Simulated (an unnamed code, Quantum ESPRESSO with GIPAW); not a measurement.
**LiHS: NMR parameters from first principles**

Aim: the magnetic shielding tensor of every site in LiHS and the field gradients at its nuclei.

Program: Quantum ESPRESSO with GIPAW 8.0dev (patched build). Level of theory: DFT, PBEsol, plane-wave PAW (pslibrary 1.0.0 recipes), scalar-relativistic, GIPAW; a patched development version of the program. Results are calculated unless marked as measured.

**1. Set-up**

Symmetry: Pmc2_1, No. 26, orthorhombic system. The conventional cell has a = 6.149 Å, b = 3.938 Å, c = 7.834 Å, α = 90.00°, β = 90.00°, γ = 90.00°. Nearest to S lie 1 H at 1.36 Å and 4 Li at 2.50 Å. Nearest to S lie 1 H at 1.36 Å and 4 Li at 2.49 to 2.50 Å. Nearest to Li lie 4 S at 2.49 to 2.50 Å. Nearest to H lie 1 S at 1.36 Å. Nearest to H lie 1 S at 1.36 Å. Farther neighbours and most contacts between anions are not listed.

The cell is an entry of the Crystallography Open Database; it need not be the form that is stable at ambient conditions.

This structure had its atoms relaxed beforehand (DFT, PBEsol, plane-wave PAW (pslibrary 1.0.0 recipes), Quantum ESPRESSO with GIPAW), starting from the database entry, since shieldings follow bond lengths closely.

**2. The SCF step**

First the ground state. The response equations take the occupied wavefunctions as exact, so conv_thr is set much tighter than for an energy. No empty states are asked for: the response is solved without them. The mesh has a spacing of 0.27 Å⁻¹ at most. The PAW files were made with ld1.x from the pslibrary 1.0.0 recipes, with GIPAW reconstruction switched on.

Input file scf.in:

```
&control
  calculation = 'scf'
  prefix = 'x'
  outdir = './tmp/'
  pseudo_dir = './'
/
&system
  ibrav = 0
  nat = 12
  ntyp = 3
  ecutwfc = 55
  ecutrho = 330
  nbnd = 20
/
&electrons
  conv_thr = 1.0d-10
  mixing_beta = 0.7
  electron_maxstep = 100
/
ATOMIC_SPECIES
  S 32.060 S.pbesol-n-kjpaw_psl.1.0.0-gipaw.UPF
  Li 6.940 Li.pbesol-sl-kjpaw_psl.1.0.0-gipaw.UPF
  H 1.008 H.pbesol-kjpaw_psl.1.0.0-gipaw.UPF
CELL_PARAMETERS angstrom
  6.14925000 0.00000000 0.00000000
  0.00000000 3.93794000 0.00000000
  0.00000000 0.00000000 7.83367000
ATOMIC_POSITIONS crystal
  S 0.00000000 0.00200732 0.76161157
  S 0.00000000 0.99799268 0.26161157
  S 0.50000000 0.53191209 0.49928063
  S 0.50000000 0.46808791 0.99928063
  Li 0.24927541 0.49761385 0.24852192
  Li 0.75072459 0.50238615 0.74852192
  Li 0.75072459 0.49761385 0.24852192
  Li 0.24927541 0.50238615 0.74852192
  H 0.50000000 0.87752150 0.49933704
  H 0.50000000 0.12247850 0.99933704
  H 0.00000000 0.00727125 0.93533693
  H 0.00000000 0.99272875 0.43533693
K_POINTS automatic
  4 6 3 1 1 1
```

Run with:

```console
mpirun -np 4 pw.x -nk 4 -in scf.in > scf.out
```

What it wrote:

```text
using ibrav=0 with symmetry is DISCOURAGED, use correct ibrav instead

     bravais-lattice index     =            0
     lattice parameter (alat)  =      11.6204  a.u.
     unit-cell volume          =    1280.1272 (a.u.)^3
     number of atoms/cell      =           12
     number of atomic types    =            3
     number of electrons       =        40.00
     number of Kohn-Sham states=           20
     kinetic-energy cutoff     =      55.0000  Ry
     charge density cutoff     =     330.0000  Ry
     scf convergence threshold =      1.0E-10
     mixing beta               =       0.7000
     number of iterations used =            8  plain     mixing
     Exchange-correlation= SLA-PW-PSX-PSC
                           (   1   4  10   8   0   0   0)
[...]
S                 6.00    32.06000     S ( 1.00)
     Li                3.00     6.94000     Li( 1.00)
     H                 1.00     1.00800     H ( 1.00)

      4 Sym. Ops. (no inversion) found ( 2 have fractional translation)
[...]
number of k points=    12
[...]
Dense  grid:   129757 G-vectors     FFT dimensions: (  72,  45,  90)

     Smooth grid:    70621 G-vectors     FFT dimensions: (  60,  36,  72)

     Initial potential from superposition of free atoms

     starting charge      39.9806, renormalised to      40.0000
     Starting wfcs are   40 randomized atomic wfcs

     Self-consistent Calculation

     iteration #  1     ecut=    55.00 Ry     beta= 0.70
     Davidson diagonalization with overlap
     ethr =  1.00E-02,  avg # of iterations =  2.0

     Threshold (ethr) on eigenvalues was too large:
     Diagonalizing with lowered threshold

     Davidson diagonalization with overlap
     ethr =  9.18E-04,  avg # of iterations =  2.0

     total energy              =    -324.83482124 Ry
     estimated scf accuracy    <       0.36284740 Ry

     iteration #  2     ecut=    55.00 Ry     beta= 0.70
     Davidson diagonalization with overlap
     ethr =  9.07E-04,  avg # of iterations =  2.3

     total energy              =    -324.91582747 Ry
     estimated scf accuracy    <       0.05248334 Ry

     iteration #  3     ecut=    55.00 Ry     beta= 0.70
[...]
total energy              =    -324.92815124 Ry
     estimated scf accuracy    <       0.00210043 Ry

[...]
total energy              =    -324.92951023 Ry
[...]
iteration #  9     ecut=    55.00 Ry     beta= 0.70
     Davidson diagonalization with overlap
     ethr =  3.43E-11,  avg # of iterations =  3.2

     total energy              =    -324.92951023 Ry
     estimated scf accuracy    <          1.9E-09 Ry

     iteration # 10     ecut=    55.00 Ry     beta= 0.70
     Davidson diagonalization with overlap
     ethr =  4.73E-12,  avg # of iterations =  3.7

     End of self-consistent calculation
     [one-electron energies left out]

!    total energy              =    -324.92951023 Ry
     total all-electron energy =     -3253.485276 Ry
     estimated scf accuracy    <          8.4E-11 Ry

     The total energy is the sum of the following terms:
     one-electron contribution =     -51.44422702 Ry
     hartree contribution      =      32.67435240 Ry
     xc contribution           =     -37.01507553 Ry
     ewald contribution        =     -90.01715297 Ry
     one-center paw contrib.   =    -179.12740711 Ry

     convergence has been achieved in  10 iterations
[...]
JOB DONE.
```

Run time: 46 s. Hardware: 4 MPI ranks of Arm Neoverse N1, shared host; peak memory 1 GiB.

It converged in 10 cycles to an estimated accuracy of 8e-11 Ry, on 12 irreducible k-points.

**3. GIPAW: job nmr**

A uniform field breaks periodicity, so gipaw.x applies it as a wave of small q and takes the limit. It solves for the first-order states, builds the induced current and gets the field at each nucleus by Biot–Savart; the PAW spheres add what the smooth waves miss near the nuclei. pawproj makes the reconstruction use the PAW data sets' own projectors.

Input file nmr.in:

```
&inputgipaw
  job = 'nmr'
  prefix = 'x'
  tmp_dir = './tmp/'
  restart_mode = 'from_scratch'
  verbosity = 'low'
  q_gipaw = 0.01
  spline_ps = .true.
  conv_threshold = 1.0d-11
  use_nmr_macroscopic_shape = .false.
  pawproj(1) = .true.
  pawproj(2) = .true.
  pawproj(3) = .true.
/
```

Run with:

```console
mpirun -np 4 gipaw.x -in nmr.in > nmr.out
```

What it wrote:

```text
[banner, memory and clock lines left out]
[a note of our patched build left out]

     Parallelizing q-star over 1 images

     IMPORTANT: XC functional enforced from input :
     Exchange-correlation= PBESOL
                           (   1   4  10   8   0   0   0)
     Any further DFT definition will be discarded
     Please, verify this is what you really want

[...]
projs nearly linearly dependent: l=0  n1,n2= 1, 2  s=  0.99970544
[...]
alpha_pv=     86.8698 eV

     spline_ps is .false., expect some extrapolation errors

     q-space interpolation up to    66.00 Rydberg

     GIPAW job: nmr
     NMR macroscopic correction: no
[...]
Computing the magnetic susceptibility     isolve=0    ethr=  0.1000E-10
     Starting from scratch
     k-point #    1 of    12      pool #  1    cpu time:       2.2
[...]
End of magnetic susceptibility calculation

     f-sum rule (1st term):
           -37.3814          0.0000          0.0000
             0.0000        -37.4087          0.0000
             0.0000          0.0000        -37.4078

     f-sum rule (2nd term):
            -0.3730          0.0000          0.0000
             0.0000         -0.3264          0.0000
             0.0000          0.0000         -0.3272

     f-sum rule (should be   -37.7559):
           -37.7544          0.0000          0.0000
             0.0000        -37.7351          0.0000
             0.0000          0.0000        -37.7350

[... susceptibilities left out ...]
     Contributions to the NMR chemical shifts: -------------------------------

     Macroscopic shape contribution in ppm:                    0.00
             0.0000          0.0000          0.0000
             0.0000          0.0000          0.0000
             0.0000          0.0000          0.0000

     Core contribution in ppm:

     Atom  1  S   pos: (  0.000000  0.001285  0.970234)  core sigma:         978.84
     Atom  2  S   pos: (  0.000000  0.639108  0.333273)  core sigma:         978.84
     Atom  3  S   pos: (  0.500000  0.340633  0.636045)  core sigma:         978.84
     Atom  4  S   pos: (  0.500000  0.299760  1.273006)  core sigma:         978.84
     Atom  5  Li  pos: (  0.249275  0.318669  0.316598)  core sigma:           0.00
     Atom  6  Li  pos: (  0.750725  0.321725  0.953559)  core sigma:           0.00
     Atom  7  Li  pos: (  0.750725  0.318669  0.316598)  core sigma:           0.00
     Atom  8  Li  pos: (  0.249275  0.321725  0.953559)  core sigma:           0.00
     Atom  9  H   pos: (  0.500000  0.561959  0.636117)  core sigma:           0.00
     Atom 10  H   pos: (  0.500000  0.078434  1.273078)  core sigma:           0.00
     Atom 11  H   pos: (  0.000000  0.004656  1.191547)  core sigma:           0.00
     Atom 12  H   pos: (  0.000000  0.635737  0.554586)  core sigma:           0.00

     Bare contribution in ppm:

     Atom  1  S   pos: (  0.000000  0.001285  0.970234)  bare sigma:          48.92
[...]
Atom  2  S   pos: (  0.000000  0.639108  0.333273)  bare sigma:          48.92
[...]
Atom  3  S   pos: (  0.500000  0.340633  0.636045)  bare sigma:          49.05
[...]
Atom  4  S   pos: (  0.500000  0.299760  1.273006)  bare sigma:          49.05
[...]
Atom  5  Li  pos: (  0.249275  0.318669  0.316598)  bare sigma:          10.99
[...]
Atom  6  Li  pos: (  0.750725  0.321725  0.953559)  bare sigma:          10.99
[...]
Atom  7  Li  pos: (  0.750725  0.318669  0.316598)  bare sigma:          10.99
[...]
Atom  8  Li  pos: (  0.249275  0.321725  0.953559)  bare sigma:          10.99
[...]
Atom  9  H   pos: (  0.500000  0.561959  0.636117)  bare sigma:          22.52
[...]
Atom 10  H   pos: (  0.500000  0.078434  1.273078)  bare sigma:          22.52
[...]
Atom 11  H   pos: (  0.000000  0.004656  1.191547)  bare sigma:          22.48
[...]
Atom 12  H   pos: (  0.000000  0.635737  0.554586)  bare sigma:          22.48
[...]
Diamagnetic contribution in ppm:

     Atom  1  S   pos: (  0.000000  0.001285  0.970234)  dia sigma:          -5.24
[...]
Atom  2  S   pos: (  0.000000  0.639108  0.333273)  dia sigma:          -5.24
[...]
Atom  3  S   pos: (  0.500000  0.340633  0.636045)  dia sigma:          -5.24
[...]
Atom  4  S   pos: (  0.500000  0.299760  1.273006)  dia sigma:          -5.24
[...]
Atom  5  Li  pos: (  0.249275  0.318669  0.316598)  dia sigma:          69.90
[...]
Atom  6  Li  pos: (  0.750725  0.321725  0.953559)  dia sigma:          69.90
[...]
Atom  7  Li  pos: (  0.750725  0.318669  0.316598)  dia sigma:          69.90
[...]
Atom  8  Li  pos: (  0.249275  0.321725  0.953559)  dia sigma:          69.90
[...]
Atom  9  H   pos: (  0.500000  0.561959  0.636117)  dia sigma:           0.93
[...]
Atom 10  H   pos: (  0.500000  0.078434  1.273078)  dia sigma:           0.93
[...]
Atom  3  S   pos: (  0.500000  0.340633  0.636045)  para sigma:        -424.70
[...]
Atom  4  S   pos: (  0.500000  0.299760  1.273006)  para sigma:        -424.70
[...]
Atom  5  Li  pos: (  0.249275  0.318669  0.316598)  para sigma:          -2.60
[...]
Atom  6  Li  pos: (  0.750725  0.321725  0.953559)  para sigma:          -2.60
[...]
Atom  7  Li  pos: (  0.750725  0.318669  0.316598)  para sigma:          -2.60
[...]
Atom  8  Li  pos: (  0.249275  0.321725  0.953559)  para sigma:          -2.60
[...]
Atom  9  H   pos: (  0.500000  0.561959  0.636117)  para sigma:           0.00
[...]
Atom 10  H   pos: (  0.500000  0.078434  1.273078)  para sigma:           0.00
[...]
Atom 11  H   pos: (  0.000000  0.004656  1.191547)  para sigma:           0.00
[...]
Atom 12  H   pos: (  0.000000  0.635737  0.554586)  para sigma:           0.00
[...]
Paramagnetic US occ-occ contribution in ppm:

     Atom  1  S   pos: (  0.000000  0.001285  0.970234)  para_oo sigma:          -0.69
[...]
Atom  2  S   pos: (  0.000000  0.639108  0.333273)  para_oo sigma:          -0.69
[...]
Atom  3  S   pos: (  0.500000  0.340633  0.636045)  para_oo sigma:          -0.68
[...]
Atom  4  S   pos: (  0.500000  0.299760  1.273006)  para_oo sigma:          -0.68
[...]
Atom  5  Li  pos: (  0.249275  0.318669  0.316598)  para_oo sigma:          -0.00
[...]
Atom  6  Li  pos: (  0.750725  0.321725  0.953559)  para_oo sigma:          -0.00
[...]
Atom  7  Li  pos: (  0.750725  0.318669  0.316598)  para_oo sigma:          -0.00
[...]
Atom  8  Li  pos: (  0.249275  0.321725  0.953559)  para_oo sigma:          -0.00
[...]
Atom  9  H   pos: (  0.500000  0.561959  0.636117)  para_oo sigma:           0.00
[...]
Atom 10  H   pos: (  0.500000  0.078434  1.273078)  para_oo sigma:           0.00
[...]
Atom 11  H   pos: (  0.000000  0.004656  1.191547)  para_oo sigma:           0.00
[...]
Atom 12  H   pos: (  0.000000  0.635737  0.554586)  para_oo sigma:           0.00
[...]
Paramagnetic US L_R Q_R contribution in ppm:

     Atom  1  S   pos: (  0.000000  0.001285  0.970234)  para_lq sigma:         118.36
[...]
Atom  2  S   pos: (  0.000000  0.639108  0.333273)  para_lq sigma:         118.36
[...]
Atom  3  S   pos: (  0.500000  0.340633  0.636045)  para_lq sigma:         118.32
[...]
Atom  4  S   pos: (  0.500000  0.299760  1.273006)  para_lq sigma:         118.32
[...]
Atom  5  Li  pos: (  0.249275  0.318669  0.316598)  para_lq sigma:          -0.09
[...]
Atom  6  Li  pos: (  0.750725  0.321725  0.953559)  para_lq sigma:          -0.09
[...]
Atom  7  Li  pos: (  0.750725  0.318669  0.316598)  para_lq sigma:          -0.09
[...]
Atom  8  Li  pos: (  0.249275  0.321725  0.953559)  para_lq sigma:          -0.09
[...]
Atom  9  H   pos: (  0.500000  0.561959  0.636117)  para_lq sigma:           0.00
[...]
Atom 10  H   pos: (  0.500000  0.078434  1.273078)  para_lq sigma:           0.00
[...]
Atom 11  H   pos: (  0.000000  0.004656  1.191547)  para_lq sigma:           0.00
[...]
Atom 12  H   pos: (  0.000000  0.635737  0.554586)  para_lq sigma:           0.00
[...]
Total NMR chemical shifts in ppm: ---------------------------------------
     (adopting the Simpson convention for anisotropy and asymmetry)-----------

     Atom  1  S   pos: (  0.000000  0.001285  0.970234)  Total sigma:         714.28
           655.0741         -0.0000          0.0000
             0.0000        631.5132          4.2249
            -0.0000          5.7764        856.2623

     S       1    anisotropy:    213.14    eta:    0.1666
[...]
Atom  2  S   pos: (  0.000000  0.639108  0.333273)  Total sigma:         714.28
[... its tensor is left out ...]
     Atom  3  S   pos: (  0.500000  0.340633  0.636045)  Total sigma:         715.58
           660.7296         -0.0000         -0.0000
            -0.0000        855.6405         -0.0581
            -0.0000         -0.2723        630.3842

     S       3    anisotropy:    210.08    eta:    0.2167
[...]
Atom  4  S   pos: (  0.500000  0.299760  1.273006)  Total sigma:         715.58
[... its tensor is left out ...]
     Atom  5  Li  pos: (  0.249275  0.318669  0.316598)  Total sigma:          78.19
            80.0256          0.0089         -1.3088
             0.0203         77.3186          0.6117
            -0.6342          1.6330         77.2209

     Li      5    anisotropy:      3.27    eta:    0.9959
[...]
Atom  6  Li  pos: (  0.750725  0.321725  0.953559)  Total sigma:          78.19
[... its tensor is left out ...]
     Atom  7  Li  pos: (  0.750725  0.318669  0.316598)  Total sigma:          78.19
[... its tensor is left out ...]
     Atom  8  Li  pos: (  0.249275  0.321725  0.953559)  Total sigma:          78.19
[... its tensor is left out ...]
     Atom  9  H   pos: (  0.500000  0.561959  0.636117)  Total sigma:          23.44
            18.3028         -0.0000          0.0000
            -0.0000         34.7248         -0.0648
             0.0000         -0.0174         17.3009

     H       9    anisotropy:     16.92    eta:    0.0888
[...]
Atom 10  H   pos: (  0.500000  0.078434  1.273078)  Total sigma:          23.44
[... its tensor is left out ...]
     Atom 11  H   pos: (  0.000000  0.004656  1.191547)  Total sigma:          23.41
            18.1615         -0.0000          0.0000
            -0.0000         17.2657          0.1754
             0.0000          0.1770         34.7909

     H      11    anisotropy:     17.08    eta:    0.0788
[...]
Atom 12  H   pos: (  0.000000  0.635737  0.554586)  Total sigma:          23.41
[... its tensor is left out ...]
```

Run time: 10 min. Hardware: 4 MPI ranks; peak memory 0.59 GiB; 40 min of CPU time.

The f-sum rule is met to 0.021 of 37.8 (0.06 %). Converged shieldings require that this miss be small, but a small miss does not prove them.

From the symmetric part of each tensor, with principal values σ11 ≤ σ22 ≤ σ33: σ_iso is their mean, the span is σ33 − σ11 and the skew 3(σ_iso − σ22)/span. (gipaw.x prints an anisotropy in another convention.)

```
site  atom no.  atoms in cell  σ_iso (ppm)  span (ppm)  skew
S(1)         1              2        714.3       225.0  0.79
S(2)         3              2        715.6       225.3  0.73
  Li         5              4        78.19        4.35  0.00
H(1)         9              2        23.44       17.42  0.88
H(2)        11              2        23.41       17.53  0.90
```

The macroscopic shape term is switched off. For a spherical sample the valence susceptibility of this run would add about 8 ppm to every site, a rough estimate, since the susceptibility converges slowly and lacks part of the PAW terms. Differences within the crystal don't depend on it, but shieldings of different compounds can't be compared to better than a few ppm without it.

In this run the largest span is that of S(2) (site symmetry m), with principal values 630.4, 660.7 and 855.6 ppm. On S(1) the most shielded direction lies along its short bond to H: a field along the bond can't mix the bonding orbital with those across it, so the paramagnetic term is smallest there. On S(2) the most shielded direction lies along its short bond to H: a field along the bond can't mix the bonding orbital with those across it, so the paramagnetic term is smallest there.

How the isotropic values are made up (ppm). The core part is that of the free atom's core; bare is the current of the smooth valence states; the last two are what the PAW spheres add to the diamagnetic and the paramagnetic current:

```csv
site,core,bare,"reconstruction, dia","reconstruction, para"
S(1),978.8,48.9,-5.2,-308.2
S(2),978.8,49.0,-5.2,-307.1
Li,0.0,11.0,69.9,-2.7
H(1),0.0,22.5,0.9,0.0
H(2),0.0,22.5,0.9,0.0
```

[end of part 1 of 2]

[Banner, clock, file and message-heading lines were taken out of the pw.x and gipaw.x logs.]

[Logs are printed without paths, hosts, clocks, repeated set-up lines and the standing remarks that a program may print on its own settings, such as how far it seeks lower states.]

[Hosts, paths, dates, database ids (printed as entryN), source tags and the programs' standing remarks are cut or masked in the printed files.]

[Where no reference line passes its bar on scatter, no shift is given, so a measured shift of this compound may stand uncompared.]
